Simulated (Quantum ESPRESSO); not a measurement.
# LiCl (Fm-3m): a volume series of phonon spectra, part 3 of 8

Which modes of LiCl drive its thermal expansion?

Measurements to reproduce:
- volume expansion coefficient 131.4 1e-6/K and heat capacity C_P per formula unit 48.1 J/mol/K near room temperature (given in “High-Throughput Prediction of Finite-Temperature Properties using the Quasi-Harmonic Approximation”, 2016, arXiv:1603.06924)
- volume expansion coefficient 131.1 1e-6/K near room temperature (given in “Descriptors for thermal expansion in solids”, 2017, arXiv:1701.03966)

Quantum ESPRESSO 7.5; DFT LDA, scalar-relativistic, plane waves, GBRV ultrasoft pseudopotentials.

So far. Step 2 (A first coarse run): The start is under -3.3 GPa at this level and looks like an insulator or semiconductor on this mesh. Step 3 (Relaxation): After the last step pw.x solved the final cell once more on a basis chosen for it, which moves the energy without moving the atoms.

The database entry behind the starting cell differs from later determinations by our own check (0.1 to 0.3 % short, probably kX units), so it need not match the best structure at ambient conditions.

## 4. Self-consistent run

A tight ground state at this cell gives the energy of this member; its pressure is the stress at this cutoff, which can carry an offset from the finite basis.

scf.in

```
&CONTROL
  calculation = 'scf'
  prefix      = 'x'
  outdir      = './tmp'
  pseudo_dir  = './pseudo'
  tprnfor     = .true.
  tstress     = .true.
/
&SYSTEM
  ibrav       = 0
  nat         = 2
  ntyp        = 2
  ecutwfc     = 45.0
  ecutrho     = 270.0
  occupations = 'fixed'
  nbnd        = 7
/
&ELECTRONS
  conv_thr         = 1.0d-12
  mixing_beta      = 0.7
  electron_maxstep = 100
/
ATOMIC_SPECIES
 Li      6.9400  Li.upf
 Cl     35.4500  Cl.upf
CELL_PARAMETERS angstrom
     0.000000000    2.482012953    2.482012953
     2.482012953    0.000000000    2.482012953
     2.482012953    2.482012953    0.000000000
ATOMIC_POSITIONS crystal
 Li     0.000000000   0.000000000   0.000000000
 Cl     0.500000000   0.500000000   0.500000000
K_POINTS automatic
 8 8 8 0 0 0
```

On the command line:

```
$ OMP_NUM_THREADS=1 mpirun -n 8 pw.x -nk 8 -in scf.in > scf.out
```

Log:

```text
[banner, memory and clock lines left out]
Program PWSCF v.7.5

     Message from routine setup:
     using ibrav=0 with symmetry is DISCOURAGED, use correct ibrav instead

     G-vector sticks info

     bravais-lattice index     =            0
     lattice parameter (alat)  =       6.6331  a.u.
     unit-cell volume          =     206.3663 (a.u.)^3
     number of atoms/cell      =            2
     number of atomic types    =            2
     number of electrons       =        10.00
     number of Kohn-Sham states=            7
     kinetic-energy cutoff     =      45.0000  Ry
     charge density cutoff     =     270.0000  Ry
     scf convergence threshold =      1.0E-12
     mixing beta               =       0.7000
     number of iterations used =            8  plain     mixing
     Exchange-correlation=  SLA  PZ   NOGX NOGC
                           (   1   1   0   0   0   0   0)

     celldm(1)=   6.633121  celldm(2)=   0.000000  celldm(3)=   0.000000
     celldm(4)=   0.000000  celldm(5)=   0.000000  celldm(6)=   0.000000

     crystal axes: (cart. coord. in units of alat)
               a(1) = (   0.000000   0.707107   0.707107 )
               a(2) = (   0.707107   0.000000   0.707107 )
               a(3) = (   0.707107   0.707107   0.000000 )

     reciprocal axes: (cart. coord. in units 2 pi/alat)
               b(1) = ( -0.707107  0.707107  0.707107 )
               b(2) = (  0.707107 -0.707107  0.707107 )
               b(3) = (  0.707107  0.707107 -0.707107 )

     PseudoPot. # 1 for Li read from file:
     ./pseudo/Li.upf
     Pseudo is Ultrasoft, Zval =  3.0
     Using radial grid of  751 points,  5 beta functions with:
                l(1) =   0
                l(2) =   0
                l(3) =   0
                l(4) =   1
                l(5) =   1
     Q(r) pseudized with 10 coefficients,  rinner =    1.150   1.150   1.150

     PseudoPot. # 2 for Cl read from file:
     ./pseudo/Cl.upf
     Pseudo is Ultrasoft + core correction, Zval =  7.0
     Using radial grid of  909 points,  6 beta functions with:
                l(1) =   0
                l(2) =   0
                l(3) =   1
                l(4) =   1
                l(5) =   2
                l(6) =   2
     Q(r) pseudized with  8 coefficients,  rinner =    1.300   1.300   1.300
                                                       1.300   1.300

     atomic species   valence    mass     pseudopotential
     Li                3.00     6.94000     Li( 1.00)
     Cl                7.00    35.45000     Cl( 1.00)

     48 Sym. Ops., with inversion, found

   Cartesian axes

     site n.     atom                  positions (alat units)
         1        Li     tau(   1) = (   0.0000000   0.0000000   0.0000000  )
         2        Cl     tau(   2) = (   0.7071068   0.7071068   0.7071068  )

     number of k points=    29
                       cart. coord. in units 2pi/alat
        k(    1) = (   0.0000000   0.0000000   0.0000000), wk =   0.0039062
        k(    2) = (   0.0883883   0.0883883  -0.0883883), wk =   0.0312500
        k(    3) = (   0.1767767   0.1767767  -0.1767767), wk =   0.0312500
        k(    4) = (   0.2651650   0.2651650  -0.2651650), wk =   0.0312500
        k(    5) = (  -0.3535534  -0.3535534   0.3535534), wk =   0.0156250
        k(    6) = (   0.1767767   0.0000000   0.0000000), wk =   0.0234375
        k(    7) = (   0.2651650   0.0883883  -0.0883883), wk =   0.0937500
        k(    8) = (   0.3535534   0.1767767  -0.1767767), wk =   0.0937500
        k(    9) = (  -0.2651650  -0.4419417   0.4419417), wk =   0.0937500
        k(   10) = (  -0.1767767  -0.3535534   0.3535534), wk =   0.0937500
        k(   11) = (  -0.0883883  -0.2651650   0.2651650), wk =   0.0937500
        k(   12) = (   0.0000000  -0.1767767   0.1767767), wk =   0.0468750
        k(   13) = (   0.3535534   0.0000000   0.0000000), wk =   0.0234375
        k(   14) = (   0.4419417   0.0883883  -0.0883883), wk =   0.0937500
        k(   15) = (  -0.1767767  -0.5303301   0.5303301), wk =   0.0937500
        k(   16) = (  -0.0883883  -0.4419417   0.4419417), wk =   0.0937500
[...]
k(   22) = (   0.3535534   0.1767767   0.0000000), wk =   0.0937500
        k(   23) = (  -0.2651650  -0.4419417   0.6187184), wk =   0.1875000
        k(   24) = (  -0.1767767  -0.3535534   0.5303301), wk =   0.0937500
        k(   25) = (  -0.1767767  -0.5303301   0.7071068), wk =   0.0937500
        k(   26) = (  -0.0883883  -0.4419417   0.6187184), wk =   0.1875000
        k(   27) = (   0.0000000  -0.3535534   0.5303301), wk =   0.0937500
        k(   28) = (  -0.7071068   0.1767767  -0.0000000), wk =   0.0468750
        k(   29) = (  -0.7071068   0.3535534   0.0000000), wk =   0.0234375

     Dense  grid:    15473 G-vectors     FFT dimensions: (  36,  36,  36)

     Smooth grid:     8393 G-vectors     FFT dimensions: (  30,  30,  30)

     Initial potential from superposition of free atoms

     starting charge       9.5492, renormalised to      10.0000

     negative rho (up, down):  1.536E-02 0.000E+00
     Starting wfcs are    9 randomized atomic wfcs

     per-process dynamical memory:    17.1 Mb

     Self-consistent Calculation

     iteration #  1     ecut=    45.00 Ry     beta= 0.70
     Davidson diagonalization with overlap
     ethr =  1.00E-02,  avg # of iterations =  4.1

     Threshold (ethr) on eigenvalues was too large:
     Diagonalizing with lowered threshold

     Davidson diagonalization with overlap
     ethr =  1.70E-04,  avg # of iterations =  3.9

     negative rho (up, down):  1.433E-02 0.000E+00

     total energy              =     -47.85854439 Ry
     estimated scf accuracy    <       0.01875973 Ry

     iteration #  2     ecut=    45.00 Ry     beta= 0.70
     Davidson diagonalization with overlap
     ethr =  1.88E-04,  avg # of iterations =  1.8

     negative rho (up, down):  1.422E-02 0.000E+00

     total energy              =     -47.85971667 Ry
     estimated scf accuracy    <       0.00084601 Ry

     iteration #  3     ecut=    45.00 Ry     beta= 0.70
     Davidson diagonalization with overlap
     ethr =  8.46E-06,  avg # of iterations =  6.9

     negative rho (up, down):  1.419E-02 0.000E+00

     total energy              =     -47.86000202 Ry
     estimated scf accuracy    <       0.00002480 Ry

     iteration #  4     ecut=    45.00 Ry     beta= 0.70
     Davidson diagonalization with overlap
     ethr =  2.48E-07,  avg # of iterations =  5.1

     negative rho (up, down):  1.417E-02 0.000E+00

     total energy              =     -47.86002331 Ry
     estimated scf accuracy    <       0.00000140 Ry

     iteration #  5     ecut=    45.00 Ry     beta= 0.70
     Davidson diagonalization with overlap
     ethr =  1.40E-08,  avg # of iterations =  4.2

     negative rho (up, down):  1.416E-02 0.000E+00

     total energy              =     -47.86002430 Ry
     estimated scf accuracy    <       0.00000005 Ry

     iteration #  6     ecut=    45.00 Ry     beta= 0.70
     Davidson diagonalization with overlap
     ethr =  4.55E-10,  avg # of iterations =  5.0

     negative rho (up, down):  1.416E-02 0.000E+00

     total energy              =     -47.86002435 Ry
     estimated scf accuracy    <          2.6E-10 Ry

     iteration #  7     ecut=    45.00 Ry     beta= 0.70
     Davidson diagonalization with overlap
     ethr =  2.62E-12,  avg # of iterations =  8.2

     negative rho (up, down):  1.416E-02 0.000E+00

     total energy              =     -47.86002435 Ry
     estimated scf accuracy    <          3.0E-11 Ry

     iteration #  8     ecut=    45.00 Ry     beta= 0.70
     Davidson diagonalization with overlap
     ethr =  2.99E-13,  avg # of iterations =  3.3

     negative rho (up, down):  1.416E-02 0.000E+00

     total energy              =     -47.86002435 Ry
     estimated scf accuracy    <          3.8E-12 Ry

     iteration #  9     ecut=    45.00 Ry     beta= 0.70
     Davidson diagonalization with overlap
     ethr =  1.00E-13,  avg # of iterations =  1.9

     negative rho (up, down):  1.416E-02 0.000E+00

     End of self-consistent calculation

          k = 0.0000 0.0000 0.0000 (  1067 PWs)   bands (ev):

   -39.9365 -11.3618   2.3593   2.3593   2.3593   8.9541  13.9980

          k = 0.0884 0.0884-0.0884 (  1034 PWs)   bands (ev):

   -39.9357 -11.2677   1.7376   2.3096   2.3096   9.4148  13.2806

          k = 0.1768 0.1768-0.1768 (  1053 PWs)   bands (ev):

   -39.9337 -11.0251   0.4998   2.1973   2.1973   9.5874  12.7903

          k = 0.2652 0.2652-0.2652 (  1050 PWs)   bands (ev):

   -39.9318 -10.7558  -0.5518   2.0948   2.0948   9.0874  11.8457

          k =-0.3536-0.3536 0.3536 (  1056 PWs)   bands (ev):

   -39.9310 -10.6346  -0.9584   2.0550   2.0550   8.8474  11.5176

          k = 0.1768 0.0000 0.0000 (  1038 PWs)   bands (ev):

   -39.9354 -11.2350   1.8141   2.1325   2.1325   9.7103  13.6710

          k = 0.2652 0.0884-0.0884 (  1046 PWs)   bands (ev):

   -39.9339 -11.0378   0.8451   1.9364   2.0183  10.3096  12.3291

          k = 0.3536 0.1768-0.1768 (  1047 PWs)   bands (ev):

   -39.9319 -10.7691  -0.2256   1.7932   1.8340   9.9436  11.6384

          k =-0.2652-0.4419 0.4419 (  1051 PWs)   bands (ev):

   -39.9308 -10.5897  -0.8189   1.5523   1.8754   9.5511  11.4560

          k =-0.1768-0.3536 0.3536 (  1054 PWs)   bands (ev):

   -39.9310 -10.6322  -0.6744   1.4371   2.0376   9.5933  11.7947

          k =-0.0884-0.2652 0.2652 (  1056 PWs)   bands (ev):

   -39.9326 -10.8631   0.1298   1.5251   2.2351   9.9987  12.2976

          k = 0.0000-0.1768 0.1768 (  1049 PWs)   bands (ev):

   -39.9345 -11.1222   1.1432   1.8659   2.3525   9.9580  13.3163

          k = 0.3536 0.0000 0.0000 (  1062 PWs)   bands (ev):

   -39.9329 -10.8951   0.5877   1.6345   1.6345  11.2093  11.9756

          k = 0.4419 0.0884-0.0884 (  1048 PWs)   bands (ev):

   -39.9313 -10.6638  -0.1478   1.2942   1.4588  10.7497  11.4002

          k =-0.1768-0.5303 0.5303 (  1053 PWs)   bands (ev):

   -39.9302 -10.4757  -0.6037   0.7819   1.4882  10.3045  11.9205

          k =-0.0884-0.4419 0.4419 (  1064 PWs)   bands (ev):

   -39.9301 -10.4609  -0.5032   0.3934   1.7102  10.2127  12.3988

          k = 0.0000-0.3536 0.3536 (  1049 PWs)   bands (ev):

[...]
k = 0.5303-0.0000 0.0000 (  1042 PWs)   bands (ev):

[...]
k =-0.0884-0.6187 0.6187 (  1056 PWs)   bands (ev):

[...]
k = 0.0000-0.5303 0.5303 (  1063 PWs)   bands (ev):

[...]
k =-0.7071 0.0000 0.0000 (  1034 PWs)   bands (ev):

[...]
k = 0.3536 0.1768 0.0000 (  1046 PWs)   bands (ev):

   -39.9323 -10.8218   0.2599   1.2925   1.9500  10.9734  11.8067

          k =-0.2652-0.4419 0.6187 (  1056 PWs)   bands (ev):

   -39.9308 -10.5854  -0.3800   0.8752   1.7616  10.6610  11.5281

          k =-0.1768-0.3536 0.5303 (  1058 PWs)   bands (ev):

   -39.9302 -10.4803  -0.6667   0.7623   1.6558  10.4275  11.4936

          k =-0.1768-0.5303 0.7071 (  1051 PWs)   bands (ev):

   -39.9302 -10.4712  -0.5274   0.7938   1.3158  10.8894  11.2126

          k =-0.0884-0.4419 0.6187 (  1056 PWs)   bands (ev):

   -39.9296 -10.3622  -0.5368   0.2435   1.2726  10.8506  12.2321

          k = 0.0000-0.3536 0.5303 (  1054 PWs)   bands (ev):

   -39.9298 -10.4126  -0.2428   0.0017   1.4780  10.9452  12.2136

          k =-0.7071 0.1768-0.0000 (  1058 PWs)   bands (ev):

   -39.9294 -10.3067  -0.8769   0.6041   1.0574  10.6519  10.9568

          k =-0.7071 0.3536 0.0000 (  1048 PWs)   bands (ev):

   -39.9293 -10.3139  -0.2170  -0.2170   1.0936  11.9940  12.3650

     highest occupied, lowest unoccupied level (ev):     2.3593    8.8474

!    total energy              =     -47.86002435 Ry
     estimated scf accuracy    <          3.3E-14 Ry

     The total energy is the sum of the following terms:
     one-electron contribution =      -8.96376217 Ry
     hartree contribution      =       7.05564493 Ry
     xc contribution           =     -12.72491323 Ry
     ewald contribution        =     -33.22699388 Ry

     convergence has been achieved in   9 iterations

     negative rho (up, down):  1.416E-02 0.000E+00

     Forces acting on atoms (cartesian axes, Ry/au):

     atom    1 type  1   force =    -0.00000000    0.00000000   -0.00000000
     atom    2 type  2   force =    -0.00000000    0.00000000    0.00000000

     Total force =     0.000000     Total SCF correction =     0.000000

     Computing stress (Cartesian axis) and pressure

     negative rho (up, down):  1.416E-02 0.000E+00
          total   stress  (Ry/bohr**3)                   (kbar)     P=       -0.03
  -0.00000022   0.00000000  -0.00000000           -0.03        0.00       -0.00
   0.00000000  -0.00000022   0.00000000            0.00       -0.03        0.00
  -0.00000000   0.00000000  -0.00000022           -0.00        0.00       -0.03

     XML data file, charge density, pseudopotentials, collected wavefunctions
```

It took 1.7 s on 8 MPI ranks of Arm Neoverse V2, shared host.

Numbers from this step:

- pressure: -0.003000 GPa

On a basis chosen for the relaxed cell the pressure is -0.0030 GPa, small enough for phonons.

[end of part 3 of 8]

[Logs are printed without paths, hosts, clocks, repeated set-up lines and the standing remarks that a program may print on its own settings, such as how far it seeks lower states.]

[Hosts, paths, dates, database ids (printed as entryN), source tags and the programs' standing remarks are cut or masked in the printed files.]

[A step with changed settings may run another functional than the one named; its input shows which.]

[Of the runs on displaced cells, only some may be shown.]
